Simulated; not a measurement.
# The vacancy V_B in BP (F-43m) at charge −1

One charge state (−1) of a vacancy in BP (F-43m), run in a cell of 54 host atoms with 1 B taken out.

Method: plane-wave PAW DFT, r2SCAN; relaxation and single points of a defect supercell at fixed charge in a uniform background.

### Step 1. The structure

The cell holds 53 atoms: 26 B and 27 P. Its edges and angles: a = 9.479 Å, b = 9.479 Å, c = 9.479 Å, α = 60.0°, β = 60.0°, γ = 60.0°. It derives from BP (space group F-43m). Nearest the centre at fractional (0.667, 0.333, 0.667): P22 at 1.93 Å, P40 at 1.93 Å, P28 at 1.93 Å, P24 at 1.93 Å, B41 at 3.16 Å, B37 at 3.16 Å, B35 at 3.16 Å, B43 at 3.16 Å. The cell carries charge −1.

As a file:

```xyz
53
Lattice="0.0000 6.7025 6.7025 6.7025 0.0000 6.7025 6.7025 6.7025 0.0000" Properties=species:S:1:pos:R:3 pbc="T T T"
B     0.0000    0.0000    0.0000
P     3.3512    3.3512    3.3512
B     2.2342    2.2342    0.0000
P     5.5854    5.5854    3.3512
B     4.4683    4.4683    0.0000
P     7.8196    7.8196    3.3512
B     2.2342    0.0000    2.2342
P     5.5854    3.3512    5.5854
B     4.4683    2.2342    2.2342
P     7.8196    5.5854    5.5854
B     6.7025    4.4683    2.2342
P    10.0537    7.8196    5.5854
B     4.4683    0.0000    4.4683
P     7.8196    3.3512    7.8196
B     6.7025    2.2342    4.4683
P    10.0537    5.5854    7.8196
B     8.9367    4.4683    4.4683
P    12.2879    7.8196    7.8196
B     0.0000    2.2342    2.2342
P     3.3512    5.5854    5.5854
B     2.2342    4.4683    2.2342
P     5.5854    7.8196    5.5854
B     4.4683    6.7025    2.2342
P     7.8196   10.0537    5.5854
B     2.2342    2.2342    4.4683
P     5.5854    5.5854    7.8196
B     4.4683    4.4683    4.4683
P     7.8196    7.8196    7.8196
B     6.7025    6.7025    4.4683
P    10.0537   10.0537    7.8196
B     4.4683    2.2342    6.7025
P     7.8196    5.5854   10.0537
B     6.7025    4.4683    6.7025
P    10.0537    7.8196   10.0537
B     8.9367    6.7025    6.7025
P    12.2879   10.0537   10.0537
B     0.0000    4.4683    4.4683
P     3.3512    7.8196    7.8196
B     2.2342    6.7025    4.4683
P     5.5854   10.0537    7.8196
B     4.4683    8.9367    4.4683
P     7.8196   12.2879    7.8196
B     2.2342    4.4683    6.7025
P     5.5854    7.8196   10.0537
B     4.4683    6.7025    6.7025
P     7.8196   10.0537   10.0537
P    10.0537   12.2879   10.0537
B     4.4683    4.4683    8.9367
P     7.8196    7.8196   12.2879
B     6.7025    6.7025    8.9367
P    10.0537   10.0537   12.2879
B     8.9367    8.9367    8.9367
P    12.2879   12.2879   12.2879
```

Screening for the image-charge correction: ε∞ = 9.31, ε0 = 9.42, computed on the host (DFPT, PBEsol, on the r2SCAN cell), and a cell off the functional's own equilibrium shifts the ionic part.

The relaxed host is scaled by −1.5 % along all axes; the dielectric constants are those of the unstrained host.

The cell's shortest repeat is 9.5 Å.

Spin is on, and the cell's moment is fixed at 2 μB.

### Step 2. Relaxation, r2SCAN

Random displacements of about 0.05 Å break the site symmetry at the start, so that the relaxation can reach a distorted minimum if there is one. Forces are taken on a 2×2×2 shifted mesh. The cell holds 1 electron more than the neutral one, with a uniform background that keeps it neutral on the whole. The moment is locked at 2 μB to get this spin state; other moments, where tried, are runs of their own.

Input file qm1_M2.relax/input.yaml:

```yaml
crystal:
  lattice:
    - [0.0, 2.23416263, 2.23416263]
    - [2.23416263, 0.0, 2.23416263]
    - [2.23416263, 2.23416263, 0.0]
  atoms:
    - { symbol: B, position: [0.0, 0.0, 0.0] }
    - { symbol: P, position: [0.75, 0.75, 0.75] }
  supercell: [3, 3, 3]
  defects: [{ vacancy: 46 }]
total_charge: -1
basis:
  ecutwfc: 500
  xc_grid: 2
hamiltonian:
  xc: r2scan
  pseudopotentials: { kind: paw, paw: { folder: soft_1 } }
kpoints:
  mp_grid: { grid: [2, 2, 2], shift: [0.5, 0.5, 0.5] }
magnetization:
  spin_polarized: true
  initial_magnetization: 2
  spin_locking: { lock_magnetization: hard }
scf:
  occupations: { method: fixed }
  max_iter: 80
output:
  forces: true
  charged_corrections: { epsilon: 9.31, static_epsilon: 9.42 }
relax:
  f_tol: 0.02
  max_steps: 80
  random_displacement: { amplitude: 0.05, seed: 8804 }
checkpoint:
  write: "../qm1_M2.relax.run"
  compress: false
  write_wavefunctions: true
  write_every: 100000
```

Command:

```
$ dft run input.yaml --threads 8 --pin off --max-ram 15073MiB --backend cpu --events-out ev --progress --plain --runs-dir out
```

Numbers of over 12 decimals in the logs are rounded to 6 here.

Log:

```text
[... repeated set-up lines and file paths are left out, and long positions are rounded to six places ...]
Warning: This run holds its total moment fixed (magnetization.spin_locking.lock_magnetization: hard) and mixes its density by anderson or broyden (scf.mixing.algorithm, typed or taken by auto). [...]
Engine: dft, x86_64-unknown-linux-gnu
Pseudopotentials: kind: paw
Pseudopotential: B, paw, valence charge 3, recommended cutoff 500 eV (meta_gga), soft_1/B.paw
Pseudopotential: P, paw, valence charge 5, recommended cutoff 500 eV (meta_gga), soft_1/P.paw
Functional definition: r2SCAN
  parameter k0 = 0.174
  parameter k1 = 0.065
  parameter a1 = 4.9479
  exchange = r2scan_x(k0 = k0, k1 = k1, a1 = a1)
  correlation = r2scan_c
Crystal: 53 atoms, lattice volume = 602.196 Å³
Basis set: ecut = 500 eV, 15353 PW (Γ), exchange–correlation on 144×144×144 points (8 copies of the dense FFT grid, shifted against one another)
Bands: 161, of which v1, the nominal top of the filled ones, is band 107 counted from 1 (106 counted from 0)
Symmetry: 1 space group operations
k-points: 4 of 8 (time reversal used)
Non-local potential: B, projectors of the file, l = 0: 2, l = 1: 2, l = 2: 1
Non-local potential: P, projectors of the file, l = 0: 2, l = 1: 2, l = 2: 1
PAW form: soft (Blöchl's): semilocal exchange-correlation on the pseudo side does not see the compensation charge
PAW frozen core: B, regenerated for the run's functional (the file was generated under x = pbe(κ = 0.804, μ = 0.219515), c = pbe(β = 0.066725))
PAW frozen core: P, regenerated for the run's functional (the file was generated under x = pbe(κ = 0.804, μ = 0.219515), c = pbe(β = 0.066725))
PAW one-centre angular grid: B, 302 points (default); XC on 223 of its mesh's 2233 points in the sphere
PAW one-centre angular grid: P, 302 points (default); XC on 160 Gauss nodes
Initial density: superposition of atomic densities (chi_scale 0.1, normalization cell)
Starting moments: Σ|m| = 2 μB on 53 of 53 sites
Initial wavefunctions: pseudopotential atomic-orbital guess
Functional: x = r2scan, c = r2scan; τ floored in thin density (d = 2e-4 eV/Å³)
SCF iter   1: F=—  HF=-24588.124344 eV  |F-HF|=—  |Δ(HF+E_count)|=         —  Δρ=4.51e-2 (↑4.48e-2 ↓4.51e-2)  dr2=5.20e1  dr2_τ=1.59e0  dr2_m=1.13e-1  M=2.000 μB ∫|m|=2.003 μB  β_m=1.20  ethr=3.10e-3  ⟨swp⟩=5.9  Hψ=4627  notcnv=0  defer=392
preconditioner: auto → Resta (q_TF=auto, 2.296 Å⁻¹)  ε∞=4.5  [insulator: Δε(μ)=0.207 eV  Ē_g=11.898 eV  n_scr=112 (ndim 8)  ℏωp=22.1 eV  f_vac=0.000  ε∞_Penn≈4.5]
spin=Collinear: Resta preconditioning applied to the charge; magnetization (m = ρ↑ − ρ↓) channel mixes plain (no charge-response kernel on spin).
SCF iter   2: F=—  HF=-24581.498547 eV  |F-HF|=—  |Δ(HF+E_count)|=    6.63e0  Δρ=3.09e-2 (↑3.09e-2 ↓3.09e-2)  dr2=2.34e1  dr2_τ=5.11e-2  dr2_m=1.78e-3  M=2.000 μB ∫|m|=2.064 μB  β_m=1.20  ethr=3.10e-3  ⟨swp⟩=2.0  Hψ=2214  notcnv=0  defer=404  κ⁻¹=1.0e0(r=1)
SCF iter   3: F=—  HF=-24577.747489 eV  |F-HF|=—  |Δ(HF+E_count)|=    3.75e0  Δρ=1.09e-2 (↑1.07e-2 ↓1.09e-2)  dr2=2.58e0  dr2_τ=1.07e-2  dr2_m=2.17e-3  M=2.000 μB ∫|m|=2.114 μB  β_m=1.20  ethr=3.10e-3  ⟨swp⟩=2.2  Hψ=1825  notcnv=0  defer=406  κ⁻¹=6.8e-2(r=2)
SCF iter   4: F=—  HF=-24577.655810 eV  |F-HF|=—  |Δ(HF+E_count)|=   9.17e-2  Δρ=5.31e-3 (↑5.28e-3 ↓5.31e-3)  dr2=6.99e-1  dr2_τ=2.18e-3  dr2_m=2.54e-4  M=2.000 μB ∫|m|=2.091 μB  β_m=1.20  ethr=1.20e-3  ⟨swp⟩=3.0  Hψ=1998  notcnv=0  defer=413  κ⁻¹=6.4e-3(r=3)
SCF iter   5: F=—  HF=-24577.625327 eV  |F-HF|=—  |Δ(HF+E_count)|=   3.05e-2  Δρ=1.03e-3 (↑9.72e-4 ↓1.03e-3)  dr2=1.50e-2  dr2_τ=4.22e-4  dr2_m=6.43e-4  M=2.000 μB ∫|m|=2.070 μB  β_m=1.20  ethr=3.27e-4  ⟨swp⟩=3.0  Hψ=1840  notcnv=0  defer=415  κ⁻¹=2.6e-4(r=4)
SCF iter   6: F=—  HF=-24577.631267 eV  |F-HF|=—  |Δ(HF+E_count)|=   5.94e-3  Δρ=7.20e-4 (↑7.19e-4 ↓7.20e-4)  dr2=6.97e-3  dr2_τ=2.01e-4  dr2_m=1.56e-5  M=2.000 μB ∫|m|=2.078 μB  β_m=1.20  ethr=6.99e-6  ⟨swp⟩=3.4  Hψ=1671  notcnv=0  defer=416  κ⁻¹=1.0e-4(r=5)
SCF iter   7: F=—  HF=-24577.634141 eV  |F-HF|=—  |Δ(HF+E_count)|=   2.87e-3  Δρ=2.81e-4 (↑2.81e-4 ↓2.81e-4)  dr2=8.36e-4  dr2_τ=2.41e-5  dr2_m=2.91e-5  M=2.000 μB ∫|m|=2.079 μB  β_m=1.20  ethr=3.26e-6  ⟨swp⟩=2.8  Hψ=2229  notcnv=0  defer=416  κ⁻¹=2.5e-5(r=6)
SCF iter   8: F=—  HF=-24577.634815 eV  |F-HF|=—  |Δ(HF+E_count)|=   6.73e-4  Δρ=1.32e-4 (↑1.29e-4 ↓1.32e-4)  dr2=2.64e-4  dr2_τ=3.28e-6  dr2_m=2.04e-6  M=2.000 μB ∫|m|=2.077 μB  β_m=1.20  ethr=3.91e-7  ⟨swp⟩=2.0  Hψ=1609  notcnv=0  defer=416  κ⁻¹=4.3e-6(r=7)
SCF iter   9: F=—  HF=-24577.634949 eV  |F-HF|=—  |Δ(HF+E_count)|=   1.35e-4  Δρ=3.10e-5 (↑3.10e-5 ↓2.83e-5)  dr2=1.51e-5  dr2_τ=2.13e-7  dr2_m=5.76e-7  M=2.000 μB ∫|m|=2.077 μB  β_m=1.20  ethr=1.24e-7  ⟨swp⟩=2.5  Hψ=1590  notcnv=0  defer=416  κ⁻¹=5.7e-7(r=8)
SCF iter  10: F=—  HF=-24577.634955 eV  |F-HF|=—  |Δ(HF+E_count)|=   5.51e-6  Δρ=1.08e-5 (↑1.08e-5 ↓9.89e-6)  dr2=1.57e-6  dr2_τ=1.41e-7  dr2_m=6.14e-8  M=2.000 μB ∫|m|=2.077 μB  β_m=1.20  ethr=4.67e-9  ⟨swp⟩=5.0  Hψ=3449  notcnv=0  κ⁻¹=1.7e-7(r=8)
SCF iter  11: F=-24577.634953 eV  HF=-24577.634954 eV  |F-HF|=6.96e-7  |Δ(HF+E_count)|=   9.84e-7  Δρ=6.32e-6 (↑6.32e-6 ↓6.26e-6)  dr2=6.08e-7  dr2_τ=6.23e-8  dr2_m=4.92e-9  M=2.000 μB ∫|m|=2.076 μB  ethr=7.36e-10  ⟨swp⟩=3.8  Hψ=2775  notcnv=0
SCF 1 converged in 11 iterations: F = -24577.634953 eV  dr2 = 6.08e-7
  greatest PAW one-centre occupation: 0.792 electrons in one spin orbital (limit 2), on the P atom at site 21 (counted from 0), in its partial waves of l = 0
relax step   1: F+E_penalty+E_count = -24577.63495325 eV  Δ(F+E_penalty+E_count) = +0.000e0 eV  max|allowed force component| = 2.191e0 eV/Å  Δτ_max = 0.0000 Å  (11 SCF iters, dr2 threshold 1.00e-5 eV, accepted)
[... the SCF cycles and remarks between the steps are left out from here to the last step ...]
relax step   2: F+E_penalty+E_count = -24578.84526464 eV  Δ(F+E_penalty+E_count) = -1.210e0 eV  max|allowed force component| = 9.925e-1 eV/Å  Δτ_max = 0.1162 Å  (7 SCF iters, dr2 threshold 1.00e-4 eV, accepted)
relax step   3: F+E_penalty+E_count = -24579.12747229 eV  Δ(F+E_penalty+E_count) = -2.822e-1 eV  max|allowed force component| = 3.459e-2 eV/Å  Δτ_max = 0.0460 Å  (6 SCF iters, dr2 threshold 6.16e-5 eV, accepted)
relax step   4: F+E_penalty+E_count = -24579.12747779 eV  Δ(F+E_penalty+E_count) = -5.501e-6 eV  max|allowed force component| = 3.486e-2 eV/Å  Δτ_max = 0.0000 Å  (6 SCF iters, accepted)
SCF iter   1: F=—  HF=-24579.128057 eV  |F-HF|=—  |Δ(HF+E_count)|=         —  Δρ=1.17e-4 (↑1.17e-4 ↓1.14e-4)  dr2=2.69e-4  dr2_τ=3.73e-5  dr2_m=8.93e-6  M=2.000 μB ∫|m|=2.075 μB  β_m=1.20  ethr=2.95e-6  ⟨swp⟩=5.0  Hψ=2596  notcnv=0  defer=416
SCF iter   2: F=—  HF=-24579.128201 eV  |F-HF|=—  |Δ(HF+E_count)|=   1.43e-4  Δρ=8.11e-5 (↑7.99e-5 ↓8.11e-5)  dr2=1.27e-4  dr2_τ=2.64e-7  dr2_m=2.64e-7  M=2.000 μB ∫|m|=2.075 μB  β_m=1.20  ethr=1.26e-7  ⟨swp⟩=2.1  Hψ=2035  notcnv=0  defer=416  κ⁻¹=1.0e0(r=1)
SCF iter   3: F=—  HF=-24579.128189 eV  |F-HF|=—  |Δ(HF+E_count)|=   1.15e-5  Δρ=4.24e-5 (↑4.24e-5 ↓4.23e-5)  dr2=2.85e-5  dr2_τ=9.36e-8  dr2_m=6.55e-8  M=2.000 μB ∫|m|=2.075 μB  β_m=1.20  ethr=5.95e-8  ⟨swp⟩=2.6  Hψ=1568  notcnv=0  defer=416  κ⁻¹=2.1e-1(r=2)
SCF iter   4: F=—  HF=-24579.127995 eV  |F-HF|=—  |Δ(HF+E_count)|=   1.95e-4  Δρ=1.43e-5 (↑1.40e-5 ↓1.43e-5)  dr2=3.56e-6  dr2_τ=1.25e-8  dr2_m=3.05e-8  M=2.000 μB ∫|m|=2.075 μB  β_m=1.20  ethr=1.33e-8  ⟨swp⟩=2.8  Hψ=1795  notcnv=0  defer=410  κ⁻¹=9.1e-3(r=3)
SCF iter   5: F=—  HF=-24579.127995 eV  |F-HF|=—  |Δ(HF+E_count)|=   6.47e-7  Δρ=6.03e-6 (↑6.03e-6 ↓5.72e-6)  dr2=5.46e-7  dr2_τ=4.43e-9  dr2_m=1.44e-8  M=2.000 μB ∫|m|=2.075 μB  β_m=1.20  ethr=1.66e-9  ⟨swp⟩=2.4  Hψ=1614  notcnv=0  defer=410  κ⁻¹=3.5e-3(r=4)
SCF iter   6: F=—  HF=-24579.127996 eV  |F-HF|=—  |Δ(HF+E_count)|=   1.95e-7  Δρ=2.13e-6 (↑2.13e-6 ↓2.11e-6)  dr2=8.53e-8  dr2_τ=5.13e-10  dr2_m=2.89e-9  M=2.000 μB ∫|m|=2.075 μB  β_m=1.20  ethr=4.67e-11  ⟨swp⟩=2.4  Hψ=4189  notcnv=0  κ⁻¹=5.4e-4(r=5)
SCF iter   7: F=-24579.127996 eV  HF=-24579.127996 eV  |F-HF|=6.43e-9  |Δ(HF+E_count)|=   3.69e-8  Δρ=1.07e-6 (↑1.01e-6 ↓1.07e-6)  dr2=2.23e-8  dr2_τ=1.09e-10  dr2_m=1.60e-10  M=2.000 μB ∫|m|=2.075 μB  ethr=3.99e-11  ⟨swp⟩=5.0  Hψ=3396  notcnv=0
SCF 5 converged in 7 iterations: F = -24579.127996 eV  dr2 = 2.23e-8
relax step   5: F+E_penalty+E_count = -24579.12799558 eV  Δ(F+E_penalty+E_count) = -5.178e-4 eV  max|allowed force component| = 6.355e-3 eV/Å  Δτ_max = 0.0057 Å  (7 SCF iters, accepted)
NSCF: frozen V_eff on 4 k-points
the band table was solved once a step of the walk had ended and its energy, with any forces and stress, was formed, with the checks that follow a solve (7882 applications of the Hamiltonian). They found nothing against the state; [...]
iter 1 solved again at ethr=1.04e-11 eV; its pass at ethr=3.10e-3 eV (dr2=2.23e-8 eV) is discarded
SCF iter   1: F=—  HF=-24579.127996 eV  |F-HF|=—  |Δ(HF+E_count)|=         —  Δρ=1.07e-6 (↑1.01e-6 ↓1.07e-6)  dr2=2.23e-8  dr2_τ=1.09e-10  dr2_m=1.60e-10  M=2.000 μB ∫|m|=2.075 μB  β_m=1.20  ethr=1.04e-11  ⟨swp⟩=1.0  Hψ=3600  notcnv=0
SCF iter   2: F=-24579.127996 eV  HF=-24579.127996 eV  |F-HF|=4.56e-9  |Δ(HF+E_count)|=   5.33e-9  Δρ=7.85e-7 (↑7.69e-7 ↓7.85e-7)  dr2=1.21e-8  dr2_τ=4.85e-11  dr2_m=1.05e-11  M=2.000 μB ∫|m|=2.075 μB  ethr=1.04e-11  ⟨swp⟩=3.0  Hψ=2283  notcnv=0
SCF 6 converged in 2 iterations: F = -24579.127996 eV  dr2 = 1.21e-8
NSCF: frozen V_eff on 4 k-points
the band table was solved once a step of the walk had ended and its energy, with any forces and stress, was formed, with the checks that follow a solve (4824 applications of the Hamiltonian). They found nothing against the state; [...]
SCF converged after 2 iterations
Stability not checked: this state was not tested for a lower state beside it, because the mixer in use, unlike msr1, does not test its closes by its own steps (another_mixer; see scf.mixing.algorithm and scf.lower_state_search)
Magnetization: 2.0000 μB (108.0000 up, 106.0000 down)
Absolute magnetization: 2.0772 μB (∫|ρ↑−ρ↓|, with the PAW one-centre terms)
Spin contamination: 0.0099 ħ² per cell (⟨S²⟩ above its minimum at these occupations)
Per-site moments (μB) at R_I (Å): [(0.000188478, 0.798882), (0.022153, 0.798342), (0.000147321, 0.798873), [... 50 left out ...]
Free energy (F): -24579.127996 eV
Harris-Foulkes:  -24579.127996 eV  (|F-HF|=4.56e-9)
Internal energy: -24579.127996 eV  (E = F + TS)
E sigma→0 (E₀):  -24579.127996 eV
Fermi energy:    10.238818 (↑ 10.238818, ↓ 10.182548) eV
--- Per-component energies (eV) ---
  E_band       = 581.822570
  E_kinetic    = 3279.278363
  E_local      = -1584.626338  (includes V_loc(G=0)·N_el)
  E_nonlocal   = 1051.422112
  E_hartree    = 459.831803
  E_xc         = -2736.138855
  E_vxc        = -2940.292765  (∫ρ·V_xc dr)
  E_paw        = -17356.250473  (= ΣΔE_a)
  E_vpaw       = -277.122363  (= ΣTr[D̂ρ^β])
  E_aug_tail   = 0.000007  (compensation charges beyond the density's cutoff)
  E_vtau       = 133.499843  (kinetic-family band-sum trace: ∫τ·v_τ [+ j·A + Jᵃ·Aᵃ] dr)
  E_ewald      = -7689.712377
  E_core_change = -2.932238  (= ΣΔE_core)
  E_smearing   = -0.000000  (= −TS)
  E_closure    = 0.000000  (closes the sum)
  E_deformation_potential = -16.774500  (in the stress; not in F)
  Σ components = -24579.127996   (vs F -24579.127996, Δ=0.00e0)
--- Forces (eV/Å), atoms counted from 1 ---
  atom   1  B     -0.00052579    -0.00072230     0.00018014
  atom   2  P     -0.00084264    -0.00175319     0.00142554
  [... 2 atoms left out ...]
  atom   5  B      0.00039962    -0.00166156     0.00349845
  [... 5 atoms left out ...]
  atom  11  B     -0.00428944    -0.00290042    -0.00314704
  [... 10 atoms left out ...]
  atom  22  P      0.00098187    -0.00140797    -0.00617274
  [... 1 atom left out ...]
  atom  24  P      0.00462662     0.00390798     0.00449453
  atom  25  B     -0.00173467     0.00609282     0.00032844
  [... 2 atoms left out ...]
  atom  28  P      0.00506429     0.00614195     0.00476958
  [... 6 atoms left out ...]
  atom  35  B     -0.00045776    -0.00092520     0.00443554
  [... 4 atoms left out ...]
  atom  40  P      0.00580307     0.00471632     0.00638856
  [... 2 atoms left out ...]
  atom  43  B     -0.00456074    -0.00502178    -0.00441969
  [... 8 atoms left out ...]
  atom  52  B     -0.00358215    -0.00454306    -0.00338868
  [... 1 atom left out ...]
  max |Σ_I F_I| component: 1.56e-3 eV/Å
--- Charged-cell corrections in eV (Makov–Payne, q = -1.000 e, ε = 9.420) ---
  F (periodic)     = -24579.127996  (uncorrected; the corrections below are reported, never added to it)
  E_corr1          = +0.261415  (monopole, q²α_M/2εL)
  F Makov-Payne    = -24578.866580  (F + E_corr1; no measured alignment; for a localised charge, not one spread in a band: unchecked)
  no potential alignment in this run, which stands beside a crystal: run the host's input off dft write-host-input, and read the two finished runs by dft place-levels (neither reads a slab, a wire or a sheet, whose cell leaves a vacuum)
--- Band table (eV; the first three rows and the last of 8) ---
  k-point 0 ↑: bands = ["-6.8736", "-5.8065", "-5.1487", "-5.1487", [... 153 left out ...] "16.0115", "16.0220", "16.3231", "16.3232"]
  k-point 1 ↑: bands = ["-6.5247", "-6.1542", "-5.8019", "-5.4762", [... 153 left out ...] "16.1333", "16.1986", "16.3141", "16.4110"]
  [... further k-points left out ...]
--- Relaxed structure (5 steps of the walk, 5 accepted, 0 SCFs on fresh bases) ---
  F+E_penalty+E_count = -24579.12799558 eV   max|allowed force component| = 6.355e-3 eV/Å
  atoms:
    - { symbol: B, position: [-0.000667, -0.000290, 0.000784] }
    - { symbol: P, position: [0.249364, 0.249722, 0.250861] }
    [... 2 atoms left out ...]
    - { symbol: B, position: [-0.001314, 0.001443, 0.667148] }
    [... 5 atoms left out ...]
    - { symbol: B, position: [-0.001261, 0.332182, 0.667025] }
    [... 10 atoms left out ...]
    - { symbol: P, position: [0.584418, 0.251014, 0.585775] }
    [... 1 atom left out ...]
    - { symbol: P, position: [0.584675, 0.251312, 0.912145] }
    - { symbol: B, position: [0.334825, 0.332332, 0.000132] }
    [... 2 atoms left out ...]
    - { symbol: P, position: [0.584674, 0.577279, 0.586128] }
    [... 6 atoms left out ...]
    - { symbol: B, position: [0.334843, 0.665287, 0.667144] }
    [... 4 atoms left out ...]
    - { symbol: P, position: [0.910638, 0.251274, 0.586168] }
    [... 2 atoms left out ...]
    - { symbol: B, position: [0.665578, 0.332193, 0.000216] }
    [... 8 atoms left out ...]
    - { symbol: B, position: [0.665561, 0.665362, 0.667021] }
    [... 1 atom left out ...]
```

Run time: 2.4 min. Hardware: 8 threads of Intel Xeon Platinum 8375C at 2.90GHz (Ice Lake), shared host; peak memory 5.2 GiB.

Relaxation path:

```csv
step,energy less that of the first step (eV),largest force component (eV/Å)
1,0.0000,2.1912
2,-1.2103,0.9925
3,-1.4925,0.0346
4,-1.4925,0.0349
5,-1.4930,0.0064
```

The atoms that moved most (Å, from the sites as typed, ahead of the random displacement, the mean shift of all atoms taken out):

```csv
atom,dx,dy,dz,length
P40,0.024,-0.025,-0.025,0.043
P28,-0.025,0.024,-0.025,0.043
P24,-0.025,-0.025,0.024,0.043
P22,0.020,0.020,0.021,0.035
B29,-0.008,0.010,0.010,0.016
B52,-0.010,-0.009,-0.010,0.016
B11,-0.009,-0.010,-0.010,0.016
B41,0.010,-0.008,0.010,0.016
```

The largest force component ends at 0.0064 eV/Å, within the tolerance of 0.02 eV/Å. The energy fell by 1.49 eV, counted from the randomly displaced start.

The atoms nearest to the centre after the run:

```csv
atom,distance (Å)
P28,1.888
P40,1.888
P22,1.900
P24,1.900
B9,3.139
B50,3.139
B45,3.141
B52,3.144
B11,3.144
B35,3.146
B5,3.147
B29,3.147
B41,3.148
B43,3.151
B37,3.153
B25,3.153
```

(Part 1 of 2 ends here.)

[Logs are printed without paths, hosts, clocks, repeated set-up lines and the standing remarks that a program may print on its own settings, such as how far it seeks lower states.]

[Hosts, paths, dates, database ids (printed as entryN), source tags and the programs' standing remarks are cut or masked in the printed files.]

[A defect's name tells the site on which it was built; relaxed atoms can leave that site.]

[For some hosts the program warned that the k-mesh of the response run may be too coarse for force constants and the static dielectric constant; such warnings are not shown here.]
